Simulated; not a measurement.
In doubt: one-shot GW on d or f shells is unsure (in some of the runs), so the values of those runs are not to be relied on.

Consider LuVO4 (I4_1/a).

Symmetry: I4_1/a, No. 88, tetragonal system. The conventional cell has a = 4.938 Å, b = 4.938 Å, c = 10.878 Å, α = 90.00°, β = 90.00°, γ = 90.00°. Lu has 8 O at 2.28 to 2.32 Å nearest. Nearest to V lie 4 O at 1.72 Å. Nearest to O lie 1 V at 1.72 Å and 2 Lu at 2.28 to 2.32 Å. Farther neighbours and most contacts between anions are not listed.

```cif
data_structure
_symmetry_space_group_name_H-M 'P 1'
_symmetry_Int_Tables_number 1
_cell_length_a 6.4637
_cell_length_b 6.4637
_cell_length_c 6.4637
_cell_angle_alpha 135.083
_cell_angle_beta 135.083
_cell_angle_gamma 65.402
_cell_volume 132.65
loop_
_atom_site_label
_atom_site_type_symbol
_atom_site_fract_x
_atom_site_fract_y
_atom_site_fract_z
_atom_site_occupancy
Lu1 Lu 0.50000 0.50000 0.00000 1
Lu2 Lu 0.25000 0.75000 0.50000 1
V3 V 0.00000 0.00000 0.00000 1
V4 V 0.75000 0.25000 0.50000 1
O5 O 0.92932 0.82625 0.59180 1
O6 O 0.57625 0.48445 0.39693 1
O7 O 0.08751 0.17932 0.60307 1
O8 O 0.23445 0.33751 0.40820 1
O9 O 0.51555 0.91249 0.09180 1
O10 O 0.66249 0.07068 0.89693 1
O11 O 0.17375 0.76555 0.10307 1
O12 O 0.82068 0.42375 0.90820 1
```

The cell is the Materials Project's (PBE, PBE+U or r2SCAN) relaxed one; the ions were relaxed with r2SCAN. Spin-orbit coupling is left out unless a run names it.

Gaps computed with an electronic-structure code without a self-energy: r2SCAN 2.96 eV, r2SCAN+SOC 2.94 eV and HSE06 4.20 eV.

**Question.** Estimate the G0W0@r2SCAN gap with 4×4×4 mesh, 2231 empty bands, screening to 380 eV, hard PAW files.

About 4.48 eV: on its mesh the run moves the gap from 2.94 eV by +1.54 eV. Among the scalar-relativistic levels given, HSE06 is nearest (−0.28 eV). Bands and cutoff are finite, so the gap is not at the basis limit. The miss can reach some tenths of an eV and take either sign; the mesh is an error of its own. The runs have no spin polarisation. For a closed low-spin shell that is the natural state; where a d or f shell is open it is a constraint, and the gap is then not the crystal's own. With d states at the gap, one-shot GW leans hard on its start. The many-body steps are scalar-relativistic: spin-orbit coupling is not in them.

Wall times in the study that this comes from, which may hold more runs than are used here (LuVO4, 12 atoms), all on 1 × NVIDIA H100 80GB HBM3 (shared by up to 3 runs) with 4 threads of AMD EPYC 7R13 (Zen 3), shared host:

| run | level | k-mesh | cutoff | empty bands | screening cutoff | frequencies | wall time |
| --- | --- | --- | --- | --- | --- | --- | --- |
| SCF and bands | r2SCAN | 6×6×6 | 500 eV | – | – | – | 16 s |
| G0W0 | r2SCAN | 4×4×4 | 1050 eV | 2231 | 380 eV | contour deformation | 9.5 min |
| SCF and bands | HSE06 | 4×4×4 | 420 eV | – | – | – | 56 s |
| SCF and bands | r2SCAN, spin-orbit | 6×6×6 | 500 eV | – | – | – | 22 s |

[Paths, hosts, dates, memory and timing lines, banners, echoed tables and standing remarks are left out of the program output.]

[Logs are printed without paths, hosts, clocks, repeated set-up lines and the standing remarks that a program may print on its own settings, such as how far it seeks lower states.]

[Runs of the session that timed out or met a known fault of the program may be left out.]

[Cells called generated may have been cut or substituted from an entry of the Crystallography Open Database or the Materials Project.]

[Hosts, paths, dates, database ids (printed as entryN), source tags and the programs' standing remarks are cut or masked in the printed files.]
